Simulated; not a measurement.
**Ga2O3: deformation potentials from strained cells**

Wanted: volume and shear deformation potentials of Ga2O3, with elastic constants from the same runs. The cell was relaxed beforehand at this level; its volume lies 1.1 % over that of the starting entry.

Method: DFT PBEsol, scalar-relativistic, plane waves, PAW; PAW set soft_1.

**Measured values to reproduce.**

“Cd acceptors in Ga2O3, an atomistic view” (2019, arxiv:1908.09569) quotes from earlier work for Ga2O3, beta, monoclinic (bulk crystal): effective mass (electron, conduction band minimum at Gamma) 0.28 m_e [literature value quoted in passing in the theory part; direction and method not stated].

This is a report of a sequence of runs, with most program output left out.

## 1. The starting structure

The structure is monoclinic, space group C2/m (No. 12). Conventional cell: a = 12.277 Å, b = 3.047 Å, c = 5.811 Å, α = 90.00°, β = 103.71°, γ = 90.00°. Ga has 4 O at 1.84 to 1.87 Å nearest. Nearest to Ga lie 6 O at 1.94 to 2.08 Å. O has 3 Ga at 1.84 to 1.95 Å nearest. Nearest to O lie 4 Ga at 1.87 to 2.08 Å. O has 3 Ga at 1.84 to 1.94 Å nearest. Farther neighbours and most contacts between anions are not listed.

## 2. Tight relaxation

The runs that follow take small differences, which need a base closer to rest than an ordinary relaxation gives.

File input.yaml:

```yaml
crystal:
  lattice:
    - [6.1386932213, -1.5236579787, 0.0088350813]
    - [6.1386932213, 1.5236579787, 0.0088350813]
    - [-1.3850366883, 0.0, 5.6431117693]
  atoms:
    - { symbol: Ga, position: [0.090458874, 0.090458874, 0.7952845001] }
    - { symbol: Ga, position: [0.909541126, 0.909541126, 0.2047154999] }
    - { symbol: Ga, position: [0.6587657866, 0.6587657866, 0.3143771728] }
    - { symbol: Ga, position: [0.3412342134, 0.3412342134, 0.6856228272] }
    - { symbol: O, position: [0.1652603894, 0.1652603894, 0.1094122665] }
    - { symbol: O, position: [0.8347396106, 0.8347396106, 0.8905877335] }
    - { symbol: O, position: [0.1732209357, 0.1732209357, 0.562760513] }
    - { symbol: O, position: [0.8267790643, 0.8267790643, 0.437239487] }
    - { symbol: O, position: [0.4962535137, 0.4962535137, 0.2558715081] }
    - { symbol: O, position: [0.5037464863, 0.5037464863, 0.7441284919] }
kpoints:
  mp_grid: { grid: [8, 8, 4] }
hamiltonian:
  xc: pbesol
  pseudopotentials: { kind: paw, paw: { folder: soft_1 }, xc_functional: pbe }
scf:
  occupations: { method: fixed }
output:
  forces: true
  stress: true
  eigenvalues: true
basis:
  ecutwfc: 600.0
relax:
  adjacent_minimum: "off"
  f_tol: 0.001
  max_steps: 60
  cell: { stress_tol: 0.01 }
```

Command:

```sh
$ dft run input.yaml --threads 8 --pin off --max-ram 16384MiB --backend cpu --events-out ev --progress --plain --runs-dir out
```

It took 26 s on 8 threads of Arm Neoverse V1, shared host; peak memory 1.1 GiB.

Little changed from the start: no atom moved by 0.005 Å and no cell edge by 0.1 %.

Numbers from this step:

* free energy: -18341.8970 eV
* pressure: -0.001134 GPa
* energy per atom: -1834.1897 eV
* volume per atom: 10.56 Å³/atom
* VBM k: 0.375, -0.5, -0.5
* CBM k: 0, 0, 0
* gap on the ground-state mesh: 2.233 eV
* direct gap on the ground-state mesh: 2.248 eV

## 3. Curvature at the band edges

The curvature is taken from levels at small steps around each extremum, in 13 directions and at two step lengths.

File input.yaml:

```yaml
crystal:
  lattice:
    - [6.1391274865, -1.5236898584, 0.0085403048]
    - [6.1391274865, 1.5236898584, 0.0085403048]
    - [-1.3854047409, 0.0, 5.6424815482]
  atoms:
    - { symbol: Ga, position: [0.0904513495, 0.0904513495, 0.795258927] }
    - { symbol: Ga, position: [0.9095486505, 0.9095486505, 0.204741073] }
    - { symbol: Ga, position: [0.6587622986, 0.6587622986, 0.3144113214] }
    - { symbol: Ga, position: [0.3412377014, 0.3412377014, 0.6855886786] }
    - { symbol: O, position: [0.1652468084, 0.1652468084, 0.1094465284] }
    - { symbol: O, position: [0.8347531916, 0.8347531916, 0.8905534716] }
    - { symbol: O, position: [0.173232955, 0.173232955, 0.5627866135] }
    - { symbol: O, position: [0.826767045, 0.826767045, 0.4372133865] }
    - { symbol: O, position: [0.4962597409, 0.4962597409, 0.255961855] }
    - { symbol: O, position: [0.5037402591, 0.5037402591, 0.744038145] }
kpoints:
  mp_grid: { grid: [8, 8, 4] }
hamiltonian:
  xc: pbesol
  pseudopotentials: { kind: paw, paw: { folder: soft_1 }, xc_functional: pbe }
scf:
  occupations: { method: gaussian, width: 0.01 }
  n_extra_bands: 16
output:
  eigenvalues: true
  eigenstates:
    kpoints:
      - [0.0, 0.0, 0.0]
      - [0.00781658, 0.00781658, -0.001763952]
      - [-0.001940022, 0.001940022, 0.0]
      - [1.0874e-05, 1.0874e-05, 0.007184231]
      - [0.004155354, 0.006898959, -0.001247302]
      - [0.006898959, 0.004155354, -0.001247302]
      - [0.005534846, 0.005534846, 0.003832716]
      - [0.005519468, 0.005519468, -0.006327321]
      [... 151 more points cut here ...]
basis:
  ecutwfc: 600.0
checkpoint:
  read: start.run
  write: ck
  compress: false
  write_wavefunctions: false
  write_every: 100000
```

Wall time 14 s (8 threads); peak memory 1.2 GiB; 1.8 min of CPU time.

This step gave:

| Quantity | Value |
| --- | --- |
| gap | 2.224 eV |
| least direct gap at the extrema | 2.248 eV |

Principal masses from central differences at 0.008 and 0.03 1/Å; none where several bands meet, where no mass tensor could be fitted or where the gap at the point is too small for a parabola. Band extrema:

```csv
band,point,k1,k2,k3,valleys in the zone,degeneracy,E - E_VBM (eV),direct gap there (eV),m1 (m_e),m2 (m_e),m3 (m_e),DOS mass of one valley (m_e),conductivity mass (m_e),non-parabolicity (1/eV)
conduction,Γ,0,0,0,1,1,2.224,2.248,0.22,0.229,0.241,0.23,0.23,-
valence,"(-0.55,-0.45,0.5)",0.4503,-0.4495,-0.4998,2,1,0,5.312,3.01,3.33,4.44,3.54,3.5,-
valence,Γ,0,0,0,1,1,-0.0236,2.248,-,-,-,-,-,-
```

The refined gap is 2.224 eV, 9 meV under the value on the ground-state mesh, which misses an extremum.

## 4. Strained cell: uniform, +0.5 %

Uniform scaling of the cell gives the volume potentials and the stiffness against it.

The cell differs from the one that the last finished run ended in (a 6.325 → 6.357 Å, b 6.325 → 6.357 Å, c 5.810 → 5.839 Å).

File input.yaml:

```yaml
crystal:
  lattice:
    - [6.1698231239, -1.5313083076, 0.0085830063]
    - [6.1698231239, 1.5313083076, 0.0085830063]
    - [-1.3923317646, 0.0, 5.6706939559]
  atoms:
    - { symbol: Ga, position: [0.0904513495, 0.0904513495, 0.795258927] }
    - { symbol: Ga, position: [0.9095486505, 0.9095486505, 0.204741073] }
    - { symbol: Ga, position: [0.6587622986, 0.6587622986, 0.3144113214] }
    - { symbol: Ga, position: [0.3412377014, 0.3412377014, 0.6855886786] }
    - { symbol: O, position: [0.1652468084, 0.1652468084, 0.1094465284] }
    - { symbol: O, position: [0.8347531916, 0.8347531916, 0.8905534716] }
    - { symbol: O, position: [0.173232955, 0.173232955, 0.5627866135] }
    - { symbol: O, position: [0.826767045, 0.826767045, 0.4372133865] }
    - { symbol: O, position: [0.4962597409, 0.4962597409, 0.255961855] }
    - { symbol: O, position: [0.5037402591, 0.5037402591, 0.744038145] }
kpoints:
  mp_grid: { grid: [6, 6, 4] }
hamiltonian:
  xc: pbesol
  pseudopotentials: { kind: paw, paw: { folder: soft_1 }, xc_functional: pbe }
scf:
  occupations: { method: gaussian, width: 0.01 }
  n_extra_bands: 10
output:
  forces: true
  stress: true
  eigenvalues: true
  eigenstates:
    kpoints:
      - [0.0, 0.0, 0.0]
      - [-0.450262738, 0.449463476, 0.499818653]
      - [0.449463476, -0.450262738, 0.499818653]
  write_potential: true
  volumetric_format: npy
basis:
  ecutwfc: 600.0
relax:
  adjacent_minimum: "off"
  f_tol: 0.002
  max_steps: 30
```

Run time: 24 s. Hardware: 8 threads; peak memory 0.94 GiB; 3.1 min of CPU time.

The steps of the relaxation:

| step | energy less that of the first step (eV) | largest force component (eV/Å) |
| --- | --- | --- |
| 1 | 0.0000 | 0.0774 |
| 2 | -0.0015 | 0.0403 |
| 3 | -0.0020 | 0.0188 |
| 4 | -0.0020 | 0.0087 |
| 5 | -0.0020 | 0.0010 |
| 6 | -0.0020 | 0.0010 |

The run keeps the 4 symmetry operations that it works with, so distortions that break them were not tested.

The atoms that moved most (Å):

| atom | dx | dy | dz | length |
| --- | --- | --- | --- | --- |
| O5 | -0.021 | 0.000 | 0.002 | 0.021 |
| O6 | 0.021 | 0.000 | -0.002 | 0.021 |
| O7 | 0.003 | 0.000 | 0.007 | 0.008 |
| O8 | -0.003 | 0.000 | -0.007 | 0.008 |
| O9 | -0.005 | 0.000 | 0.004 | 0.006 |
| O10 | 0.005 | 0.000 | -0.004 | 0.006 |

The relaxed structure:

```xyz
10
Lattice="6.1698 -1.5313 0.0086 6.1698 1.5313 0.0086 -1.3923 0.0000 5.6707" Properties=species:S:1:pos:R:3 pbc="T T T"
Ga    0.0052    0.0000    4.5107
Ga   10.9421    0.0000    1.1771
Ga    7.6873    0.0000    1.7961
Ga    3.2600    0.0000    3.8918
O     1.8656    0.0000    0.6253
O     9.0817    0.0000    5.0626
O     1.3574    0.0000    3.2011
O     9.5900    0.0000    2.4868
O     5.7627    0.0000    1.4644
O     5.1846    0.0000    4.2234
```

From the run's Fermi level; bands 1 to 44 are filled. Levels at the listed points:

| k1 | k2 | k3 | band 42 (eV) | band 43 (eV) | band 44 (eV) | band 45 (eV) | band 46 (eV) | band 47 (eV) |
| --- | --- | --- | --- | --- | --- | --- | --- | --- |
| 0 | 0 | 0 | -1.531 | -1.346 | -1.071 | 1.062 | 4.399 | 5.399 |
| -0.4503 | 0.4495 | 0.4998 | -1.669 | -1.59 | -1.048 | 4.139 | 4.262 | 5.102 |
| 0.4495 | -0.4503 | 0.4998 | -1.669 | -1.59 | -1.048 | 4.139 | 4.262 | 5.102 |

The pressure is -2.48 GPa.

From the first step to the last the energy fell by 0.002 eV, and the largest move was 0.021 Å (O5 and 1 other atom alike).

## 5. Strained cell: uniform, -0.5 %

The same strain reversed: the difference of the two runs gives the linear term.

The cell differs from the one that the last finished run ended in (a 6.357 → 6.294 Å, b 6.357 → 6.294 Å, c 5.839 → 5.781 Å).

input.yaml: that of step 4 with these lines changed.

```diff
@@ -2,5 +2,5 @@
   lattice:
-    - [6.1698231239, -1.5313083076, 0.0085830063]
-    - [6.1698231239, 1.5313083076, 0.0085830063]
-    - [-1.3923317646, 0.0, 5.6706939559]
+    - [6.108431849, -1.5160714091, 0.0084976033]
+    - [6.108431849, 1.5160714091, 0.0084976033]
+    - [-1.3784777172, 0.0, 5.6142691404]
   atoms:
```

It took 25 s on 8 threads; peak memory 0.93 GiB; 3.2 min of CPU time.

Step by step:

```csv
step,energy less that of the first step (eV),largest force component (eV/Å)
1,0.0000,0.0811
2,-0.0016,0.0418
3,-0.0021,0.0194
4,-0.0021,0.0078
5,-0.0021,0.0019
6,-0.0021,0.0019
```

The run keeps the 4 symmetry operations that it works with, so distortions that break them were not tested.

The atoms that moved most (Å):

```csv
atom,dx,dy,dz,length
O6,-0.021,0.000,0.002,0.021
O5,0.021,0.000,-0.002,0.021
O7,-0.003,0.000,-0.007,0.008
O8,0.003,0.000,0.007,0.008
O10,-0.005,0.000,0.005,0.007
O9,0.005,0.000,-0.005,0.007
```

Final coordinates:

```cif
data_structure
_symmetry_space_group_name_H-M 'P 1'
_symmetry_Int_Tables_number 1
_cell_length_a 6.2938
_cell_length_b 6.2938
_cell_length_c 5.7810
_cell_angle_alpha 103.304
_cell_angle_beta 103.304
_cell_angle_gamma 27.878
_cell_volume 104.02
loop_
_atom_site_label
_atom_site_type_symbol
_atom_site_fract_x
_atom_site_fract_y
_atom_site_fract_z
_atom_site_occupancy
Ga1 Ga 0.09075 0.09075 0.79538 1
Ga2 Ga 0.90925 0.90925 0.20462 1
Ga3 Ga 0.65905 0.65905 0.31404 1
Ga4 Ga 0.34095 0.34095 0.68596 1
O5 O 0.16695 0.16695 0.10914 1
O6 O 0.83305 0.83305 0.89086 1
O7 O 0.17282 0.17282 0.56160 1
O8 O 0.82718 0.82718 0.43840 1
O9 O 0.49654 0.49654 0.25510 1
O10 O 0.50346 0.50346 0.74490 1
```

From the run's Fermi level; bands 1 to 44 are filled. Levels at the listed points:

| k1 | k2 | k3 | band 42 (eV) | band 43 (eV) | band 44 (eV) | band 45 (eV) | band 46 (eV) | band 47 (eV) |
| --- | --- | --- | --- | --- | --- | --- | --- | --- |
| 0 | 0 | 0 | -1.67 | -1.459 | -1.182 | 1.18 | 4.463 | 5.453 |
| -0.4503 | 0.4495 | 0.4998 | -1.773 | -1.713 | -1.159 | 4.277 | 4.335 | 5.264 |
| 0.4495 | -0.4503 | 0.4998 | -1.773 | -1.713 | -1.159 | 4.277 | 4.335 | 5.264 |

The pressure is 2.64 GPa.

From the first step to the last the energy fell by 0.002 eV, and the largest move was 0.021 Å (O6 and 1 other atom alike).

## 6. Strained cell: along x, +0.5 %

A stretch along x gives the potentials and stresses for that axis.

The cell differs from the one that the last finished run ended in (a 6.294 → 6.355 Å, b 6.294 → 6.355 Å, c 5.781 → 5.812 Å).

input.yaml: that of step 5 with these lines changed.

```diff
@@ -2,5 +2,5 @@
   lattice:
-    - [6.108431849, -1.5160714091, 0.0084976033]
-    - [6.108431849, 1.5160714091, 0.0084976033]
-    - [-1.3784777172, 0.0, 5.6142691404]
+    - [6.1698231239, -1.5236898584, 0.0085403048]
+    - [6.1698231239, 1.5236898584, 0.0085403048]
+    - [-1.3923317646, 0.0, 5.6424815482]
   atoms:
```

It took 23 s on 8 threads; peak memory 0.94 GiB.

Step by step:

```csv
step,energy less that of the first step (eV),largest force component (eV/Å)
1,0.0000,0.0578
2,-0.0004,0.0243
3,-0.0006,0.0068
4,-0.0006,0.0087
5,-0.0006,0.0014
```

The run keeps the 4 symmetry operations that it works with, so distortions that break them were not tested.

Final coordinates:

```xyz
10
Lattice="6.1698 -1.5237 0.0085 6.1698 1.5237 0.0085 -1.3923 0.0000 5.6425" Properties=species:S:1:pos:R:3 pbc="T T T"
Ga    0.0055    0.0000    4.4842
Ga   10.9418    0.0000    1.1754
Ga    7.6896    0.0000    1.7853
Ga    3.2577    0.0000    3.8742
O     1.8776    0.0000    0.6186
O     9.0697    0.0000    5.0410
O     1.3566    0.0000    3.1820
O     9.5907    0.0000    2.4776
O     5.7684    0.0000    1.4569
O     5.1789    0.0000    4.2027
```

From the run's Fermi level; bands 1 to 44 are filled. Levels at the listed points:

```csv
k1,k2,k3,band 42 (eV),band 43 (eV),band 44 (eV),band 45 (eV),band 46 (eV),band 47 (eV)
0,0,0,-1.58,-1.385,-1.107,1.1,4.413,5.43
-0.4503,0.4495,0.4998,-1.707,-1.64,-1.085,4.187,4.278,5.143
0.4495,-0.4503,0.4998,-1.707,-1.64,-1.085,4.187,4.278,5.143
```

First to last step the energy falls by 0.001 eV; the largest move, 0.009 Å, is that of O5 and 1 other atom alike.

## 7. Strained cell: along x, -0.5 %

The cell differs from the one that the last finished run ended in (a 6.355 → 6.296 Å, b 6.355 → 6.296 Å, γ 27.7 → 28.0°; other edges change by under 0.2 %).

input.yaml: that of step 6 with these lines changed.

```diff
@@ -2,5 +2,5 @@
   lattice:
-    - [6.1698231239, -1.5236898584, 0.0085403048]
-    - [6.1698231239, 1.5236898584, 0.0085403048]
-    - [-1.3923317646, 0.0, 5.6424815482]
+    - [6.108431849, -1.5236898584, 0.0085403048]
+    - [6.108431849, 1.5236898584, 0.0085403048]
+    - [-1.3784777172, 0.0, 5.6424815482]
   atoms:
```

The job ended after 25 s (8 threads; peak memory 0.93 GiB; 3.2 min of CPU time).

Relaxation path:

```
step  energy less that of the first step (eV)  largest force component (eV/Å)
   1                                   0.0000                          0.0594
   2                                  -0.0005                          0.0250
   3                                  -0.0006                          0.0070
   4                                  -0.0006                          0.0113
   5                                  -0.0006                          0.0012
   6                                  -0.0006                          0.0012
```

Forces are held to the 4 operations that the run works with; a distortion that breaks them can't arise in this run.

Final coordinates:

```cif
data_structure
_symmetry_space_group_name_H-M 'P 1'
_symmetry_Int_Tables_number 1
_cell_length_a 6.2956
_cell_length_b 6.2956
_cell_length_c 5.8084
_cell_angle_alpha 103.235
_cell_angle_beta 103.235
_cell_angle_gamma 28.012
_cell_volume 105.07
loop_
_atom_site_label
_atom_site_type_symbol
_atom_site_fract_x
_atom_site_fract_y
_atom_site_fract_z
_atom_site_occupancy
Ga1 Ga 0.09084 0.09084 0.79612 1
Ga2 Ga 0.90916 0.90916 0.20388 1
Ga3 Ga 0.65887 0.65887 0.31445 1
Ga4 Ga 0.34113 0.34113 0.68555 1
O5 O 0.16604 0.16604 0.10982 1
O6 O 0.83396 0.83396 0.89018 1
O7 O 0.17294 0.17294 0.56216 1
O8 O 0.82706 0.82706 0.43784 1
O9 O 0.49606 0.49606 0.25517 1
O10 O 0.50394 0.50394 0.74483 1
```

From the run's Fermi level; bands 1 to 44 are filled. Levels at the listed points:

| k1 | k2 | k3 | band 42 (eV) | band 43 (eV) | band 44 (eV) | band 45 (eV) | band 46 (eV) | band 47 (eV) |
| --- | --- | --- | --- | --- | --- | --- | --- | --- |
| 0 | 0 | 0 | -1.621 | -1.42 | -1.146 | 1.142 | 4.448 | 5.445 |
| -0.4503 | 0.4495 | 0.4998 | -1.736 | -1.662 | -1.122 | 4.23 | 4.319 | 5.221 |
| 0.4495 | -0.4503 | 0.4998 | -1.736 | -1.662 | -1.122 | 4.23 | 4.319 | 5.221 |

## 8. Strained cell: along y, +0.5 %

A stretch along y gives the potentials and stresses for that axis.

input.yaml: that of step 7 with these lines changed.

```diff
@@ -2,5 +2,5 @@
   lattice:
-    - [6.108431849, -1.5236898584, 0.0085403048]
-    - [6.108431849, 1.5236898584, 0.0085403048]
-    - [-1.3784777172, 0.0, 5.6424815482]
+    - [6.1391274865, -1.5313083076, 0.0085403048]
+    - [6.1391274865, 1.5313083076, 0.0085403048]
+    - [-1.3854047409, 0.0, 5.6424815482]
   atoms:
```

Wall time 22 s (8 threads); peak memory 0.94 GiB.

From the run's Fermi level; bands 1 to 44 are filled. Levels at the listed points:

| k1 | k2 | k3 | band 42 (eV) | band 43 (eV) | band 44 (eV) | band 45 (eV) | band 46 (eV) | band 47 (eV) |
| --- | --- | --- | --- | --- | --- | --- | --- | --- |
| 0 | 0 | 0 | -1.581 | -1.385 | -1.101 | 1.101 | 4.439 | 5.385 |
| -0.4503 | 0.4495 | 0.4998 | -1.711 | -1.636 | -1.088 | 4.178 | 4.284 | 5.157 |
| 0.4495 | -0.4503 | 0.4998 | -1.711 | -1.636 | -1.088 | 4.178 | 4.284 | 5.157 |

## 9. Strained cell: along y, -0.5 %

The opposite sign, so that central differences cancel the even orders.

input.yaml: that of step 8 with these lines changed.

```diff
@@ -2,4 +2,4 @@
   lattice:
-    - [6.1391274865, -1.5313083076, 0.0085403048]
-    - [6.1391274865, 1.5313083076, 0.0085403048]
+    - [6.1391274865, -1.5160714091, 0.0085403048]
+    - [6.1391274865, 1.5160714091, 0.0085403048]
     - [-1.3854047409, 0.0, 5.6424815482]
```

Elapsed: 23 s, on 8 threads; peak memory 0.93 GiB.

(Part 1 of 2 ends here.)

[Launcher and loader lines and one remark on files are left out of these logs.]

[Logs are printed without paths, hosts, clocks, repeated set-up lines and the standing remarks that a program may print on its own settings, such as how far it seeks lower states.]

[Hosts, paths, dates, database ids (printed as entryN), source tags and the programs' standing remarks are cut or masked in the printed files.]
